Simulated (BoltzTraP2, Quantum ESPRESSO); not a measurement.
**Band extrema and thermoelectric coefficients of HfS2**

Wanted: the gap, valleys, effective masses and constant-relaxation-time transport of HfS2.

Calculated with Quantum ESPRESSO 7.5; DFT PBE, scalar-relativistic, plane waves, PseudoDojo norm-conserving pseudopotentials.

Experimental background.

For HfS2, 1T octahedral layered (bulk crystal), “Stress-Tuned Optical Transitions in Layered 1T-MX2 (M= Hf, Zr, Sn; X= S, Se) Crystals” (2022, arxiv:2210.12074) quotes earlier work: band gap (fundamental indirect gap, quoted from earlier experiment) 1.96 eV [Literature value; other experiments cited in the same table give 1.80 and 1.87 eV.].

This is a report of a sequence of runs, with most program output left out.

### Step 1. The structure

It takes space group P-3m1 (No. 164, trigonal). Conventional cell: a = 3.640 Å, b = 3.640 Å, c = 6.056 Å, α = 90.00°, β = 90.00°, γ = 120.00°. Nearest to Hf lie 6 S at 2.54 Å. S has 3 Hf at 2.54 Å nearest. Farther neighbours and most contacts between anions are not listed.

Structure file:

```cif
data_structure
_symmetry_space_group_name_H-M 'P-3m1'
_symmetry_Int_Tables_number 164
_cell_length_a 3.6397
_cell_length_b 3.6397
_cell_length_c 6.0556
_cell_angle_alpha 90.000
_cell_angle_beta 90.000
_cell_angle_gamma 120.000
_cell_volume 69.47
loop_
_atom_site_label
_atom_site_type_symbol
_atom_site_symmetry_multiplicity
_atom_site_Wyckoff_symbol
_atom_site_fract_x
_atom_site_fract_y
_atom_site_fract_z
_atom_site_occupancy
Hf1 Hf 1 a 0.00000 0.00000 0.00000 1
S1 S 2 d 0.66667 0.33333 0.76395 1
```

### Step 2. A first look on a coarse mesh

A coarse mesh with broad smearing shows cheaply whether there is a gap and how far the cell is from rest. The later settings follow from it.

File probe.in:

```
&CONTROL
  calculation = 'scf'
  prefix      = 'x'
  outdir      = './tmp'
  pseudo_dir  = './pseudo'
  tprnfor     = .true.
  tstress     = .true.
  verbosity   = 'high'
/
&SYSTEM
  ibrav       = 0
  nat         = 3
  ntyp        = 2
  ecutwfc     = 58.0
  occupations = 'smearing'
  smearing    = 'gaussian'
  degauss     = 0.01
/
&ELECTRONS
  conv_thr         = 1.0d-07
  mixing_beta      = 0.7
  electron_maxstep = 100
/
ATOMIC_SPECIES
 Hf    178.4900  Hf.upf
 S      32.0600  S.upf
CELL_PARAMETERS angstrom
     3.639664000    0.000000000    0.000000000
    -1.819832000    3.152042000    0.000000000
     0.000000000    0.000000000    6.055562000
ATOMIC_POSITIONS crystal
 Hf     0.000000000   0.000000000   0.000000000
 S      0.666667000   0.333333000   0.763952000
 S      0.333333000   0.666667000   0.236048000
K_POINTS automatic
 6 6 4 0 0 0
```

Command:

```
> OMP_NUM_THREADS=1 mpirun -n 8 pw.x -nk 8 -in probe.in > probe.out
```

Run time: 6.7 s. Hardware: 8 MPI ranks of Arm Neoverse N1, shared host; peak memory 0.08 GiB; 53 s of CPU time.

A gap read on the k-mesh alone can miss the band edges.

This step gave:

```
free energy                  : -2138.6475 eV
energy per atom              : -712.8825 eV
volume per atom              : 23.16 Å³
pressure                     : 1.783 GPa
gap on the ground-state mesh : 1.239 eV
```

Force by atom:

```
atom  x (eV/Å)  y (eV/Å)  z (eV/Å)   size
 Hf1     0.000     0.000     0.000  0.000
  S2     0.000     0.000    -0.192  0.192
  S3     0.000     0.000     0.192  0.192
```

The cell starts compressed (1.8 GPa), and the mesh shows a gap of 1.24 eV.

### Step 3. Ground state

The self-consistent density of the unstrained cell, on which its band runs build.

scf.in, as its differences from probe.in of step 2:

```diff
@@ -7,3 +7,2 @@
   tstress     = .true.
-  verbosity   = 'high'
 /
@@ -14,8 +13,7 @@
   ecutwfc     = 58.0
-  occupations = 'smearing'
-  smearing    = 'gaussian'
-  degauss     = 0.01
+  occupations = 'fixed'
+  nbnd        = 14
 /
 &ELECTRONS
-  conv_thr         = 1.0d-07
+  conv_thr         = 1.0d-12
   mixing_beta      = 0.7
@@ -35,2 +33,2 @@
 K_POINTS automatic
- 6 6 4 0 0 0
+ 9 9 6 0 0 0
```

Command:

```
> OMP_NUM_THREADS=1 mpirun -n 8 pw.x -nk 8 -in scf.in > scf.out
```

It took 23 s on 8 MPI ranks; peak memory 0.08 GiB; 3.1 min of CPU time.

Numbers from this step:

```yaml
free_energy: -2138.6570 eV
energy_per_atom: -712.8857 eV
pressure: 1.715 GPa
gap_on_the_ground_state_mesh: 1.232 eV
```

Force by atom:

```
atom  x (eV/Å)  y (eV/Å)  z (eV/Å)   size
 Hf1     0.000     0.000     0.000  0.000
  S2     0.000     0.000    -0.198  0.198
  S3     0.000     0.000     0.198  0.198
```

At this level the gap is 1.23 eV on the k-mesh of the self-consistent run, which can miss the band edges.

### Step 4. Band mesh and path

A mesh of 18×18×10 points at fixed density shows where the extrema lie and feeds the interpolation.

nscf.in, as its differences from scf.in of step 3:

```diff
@@ -1,3 +1,4 @@
 &CONTROL
-  calculation = 'scf'
+  verbosity = 'high'
+  calculation = 'nscf'
   prefix      = 'x'
@@ -5,6 +6,5 @@
   pseudo_dir  = './pseudo'
-  tprnfor     = .true.
-  tstress     = .true.
 /
 &SYSTEM
+  nbnd = 21
   ibrav       = 0
@@ -14,5 +14,6 @@
   occupations = 'fixed'
-  nbnd        = 14
 /
 &ELECTRONS
+  diago_full_acc = .true.
+  diago_thr_init = 1.0d-9
   conv_thr         = 1.0d-12
@@ -33,2 +34,2 @@
 K_POINTS automatic
- 9 9 6 0 0 0
+ 18 18 10 0 0 0
```

Command:

```
> OMP_NUM_THREADS=1 mpirun -n 8 pw.x -nk 8 -in nscf.in > nscf.out
```

Run time: 79 s. Hardware: 8 MPI ranks; peak memory 0.08 GiB; 11 min of CPU time.

This step gave:

```yaml
gap_on_the_band_mesh: 1.207 eV
```

### Step 5. Search between mesh points

An extremum need not lie on a mesh point. Small steps around each candidate give slope and curvature, and a Newton step moves towards the true extremum.

File bands.in:

```
&CONTROL
  verbosity = 'high'
  calculation = 'bands'
  prefix      = 'x'
  outdir      = './tmp'
  pseudo_dir  = './pseudo'
/
&SYSTEM
  nbnd = 21
  ibrav       = 0
  nat         = 3
  ntyp        = 2
  ecutwfc     = 58.0
  occupations = 'fixed'
/
&ELECTRONS
  diago_full_acc = .true.
  diago_thr_init = 1.0d-9
  conv_thr         = 1.0d-12
  mixing_beta      = 0.7
  electron_maxstep = 100
/
ATOMIC_SPECIES
 Hf    178.4900  Hf.upf
 S      32.0600  S.upf
CELL_PARAMETERS angstrom
     3.639664000    0.000000000    0.000000000
    -1.819832000    3.152042000    0.000000000
     0.000000000    0.000000000    6.055562000
ATOMIC_POSITIONS crystal
 Hf     0.000000000   0.000000000   0.000000000
 S      0.666667000   0.333333000   0.763952000
 S      0.333333000   0.666667000   0.236048000
K_POINTS crystal
 19
   0.000000000  0.111111111  0.000000000 1
   0.030052240  0.096084991  0.000000000 1
   0.000000000  0.137137118  0.000000000 1
   0.000000000  0.111111111  0.050000000 1
   0.021250142  0.118889206  0.000000000 1
   0.021250142  0.082082874  0.000000000 1
   0.021250142  0.100486040  0.035355339 1
   0.021250142  0.100486040 -0.035355339 1
   0.000000000  0.129514277  0.035355339 1
   0.000000000  0.129514277 -0.035355339 1
  -0.030052240  0.126137231  0.000000000 1
   0.000000000  0.085085104  0.000000000 1
   0.000000000  0.111111111 -0.050000000 1
  -0.021250142  0.103333016  0.000000000 1
  -0.021250142  0.140139348  0.000000000 1
  -0.021250142  0.121736182 -0.035355339 1
  -0.021250142  0.121736182  0.035355339 1
   0.000000000  0.092707945 -0.035355339 1
   0.000000000  0.092707945  0.035355339 1
```

Command:

```
> OMP_NUM_THREADS=1 mpirun -n 8 pw.x -nk 8 -in bands.in > bands.out
```

Run time: 6 s. Hardware: 8 MPI ranks; peak memory 0.08 GiB.

### Step 6. Locating the extrema

File bands.in:

```
&CONTROL
  verbosity = 'high'
  calculation = 'bands'
  prefix      = 'x'
  outdir      = './tmp'
  pseudo_dir  = './pseudo'
/
&SYSTEM
  nbnd = 21
  ibrav       = 0
  nat         = 3
  ntyp        = 2
  ecutwfc     = 58.0
  occupations = 'fixed'
/
&ELECTRONS
  diago_full_acc = .true.
  diago_thr_init = 1.0d-9
  conv_thr         = 1.0d-12
  mixing_beta      = 0.7
  electron_maxstep = 100
/
ATOMIC_SPECIES
 Hf    178.4900  Hf.upf
 S      32.0600  S.upf
CELL_PARAMETERS angstrom
     3.639664000    0.000000000    0.000000000
    -1.819832000    3.152042000    0.000000000
     0.000000000    0.000000000    6.055562000
ATOMIC_POSITIONS crystal
 Hf     0.000000000   0.000000000   0.000000000
 S      0.666667000   0.333333000   0.763952000
 S      0.333333000   0.666667000   0.236048000
K_POINTS crystal
 19
   0.000000000  0.117262356  0.007705444 1
   0.010017413  0.112253649  0.007705444 1
   0.000000000  0.125937691  0.007705444 1
   0.000000000  0.117262356  0.024372111 1
   0.007083381  0.119855054  0.007705444 1
   0.007083381  0.107586276  0.007705444 1
   0.007083381  0.113720665  0.019490557 1
   0.007083381  0.113720665 -0.004079669 1
   0.000000000  0.123396744  0.019490557 1
   0.000000000  0.123396744 -0.004079669 1
  -0.010017413  0.122271062  0.007705444 1
   0.000000000  0.108587020  0.007705444 1
   0.000000000  0.117262356 -0.008961222 1
  -0.007083381  0.114669657  0.007705444 1
  -0.007083381  0.126938435  0.007705444 1
  -0.007083381  0.120804046 -0.004079669 1
  -0.007083381  0.120804046  0.019490557 1
   0.000000000  0.111127967 -0.004079669 1
   0.000000000  0.111127967  0.019490557 1
```

The job ended after 5.9 s (8 MPI ranks; peak memory 0.08 GiB).

### Step 7. Effective masses

Central differences along 13 directions give the curvature at each extremum. Two step lengths are used, which the caption names.

File bands.in:

```
&CONTROL
  verbosity = 'high'
  calculation = 'bands'
  prefix      = 'x'
  outdir      = './tmp'
  pseudo_dir  = './pseudo'
/
&SYSTEM
  nbnd = 21
  ibrav       = 0
  nat         = 3
  ntyp        = 2
  ecutwfc     = 58.0
  occupations = 'fixed'
/
&ELECTRONS
  diago_full_acc = .true.
  diago_thr_init = 1.0d-9
  conv_thr         = 1.0d-12
  mixing_beta      = 0.7
  electron_maxstep = 100
/
ATOMIC_SPECIES
 Hf    178.4900  Hf.upf
 S      32.0600  S.upf
CELL_PARAMETERS angstrom
     3.639664000    0.000000000    0.000000000
    -1.819832000    3.152042000    0.000000000
     0.000000000    0.000000000    6.055562000
ATOMIC_POSITIONS crystal
 Hf     0.000000000   0.000000000   0.000000000
 S      0.666667000   0.333333000   0.763952000
 S      0.333333000   0.666667000   0.236048000
K_POINTS crystal
 159
   0.000000000 -0.500000000 -0.500000000 1
   0.023170821 -0.511585410 -0.500000000 1
   0.000000000 -0.479933477 -0.500000000 1
   0.000000000 -0.500000000 -0.461449095 1
   0.016384244 -0.494002948 -0.500000000 1
   0.016384244 -0.522381296 -0.500000000 1
   0.016384244 -0.508192122 -0.472740394 1
   0.016384244 -0.508192122 -0.527259606 1
      [... 151 more points cut here ...]
```

The job ended after 37 s (8 MPI ranks; peak memory 0.08 GiB; 4.9 min of CPU time).

This step gave:

```
gap                             : 1.206 eV
least direct gap at the extrema : 2.058 eV
```

Principal masses from central differences at 0.008 and 0.03 1/Å; none where several bands meet, where no mass tensor could be fitted or where the gap at the point is too small for a parabola; 0.04 and 0.08 1/Å away from Γ, where the plane-wave count jumps with k. Band extrema:

```
      band          point  k1      k2      k3  valleys in the zone  degeneracy  E - E_VBM (eV)  direct gap there (eV)  m1 (m_e)  m2 (m_e)  m3 (m_e)  DOS mass of one valley (m_e)  conductivity mass (m_e)  non-parabolicity (1/eV)
conduction              L   0     0.5    -0.5                    3           1           1.206                  2.108     0.261       1.3      3.18                          1.03                     0.61                        -
conduction              A   0       0    -0.5                    1           2           2.019                  2.146         -         -         -                             -                        -                        -
   valence  (0,0.12,0.01)   0  0.1181  0.0084                    6           1               0                  2.058         -         -         -                             -                        -                        -
```

Cartesian directions of the cell. Directional masses, by row:

```
      band          point  branch from the edge  offset from the edge (eV)  m along 100 (m_e)  m along 010 (m_e)  m along 001 (m_e)  m along 110 (m_e)  m along 101 (m_e)  m along 011 (m_e)  m along 111 (m_e)
conduction              L                     1                          0              0.262               1.86               1.88              0.456              0.456               3.23              0.671
conduction              A                     1                          0                  1               1.07               13.9               1.03               1.89               2.23               1.38
conduction              A                     2                          0              0.378               0.37               13.9              0.374              0.722              0.682              0.565
   valence  (0,0.12,0.01)                     1                          0                  -               1.01              0.396               2.15              0.811              0.732               1.12
```

The refined gap is 1.206 eV, 26 meV under the value on the ground-state mesh, which misses an extremum. Spin–orbit coupling is left out, and with these heavy atoms it can move the edges and change the masses.

(Continued in part 2 of 3.)

[Launcher and loader lines and one remark on files are left out of these logs.]

[Logs are printed without paths, hosts, clocks, repeated set-up lines and the standing remarks that a program may print on its own settings, such as how far it seeks lower states.]

[Hosts, paths, dates, database ids (printed as entryN), source tags and the programs' standing remarks are cut or masked in the printed files.]
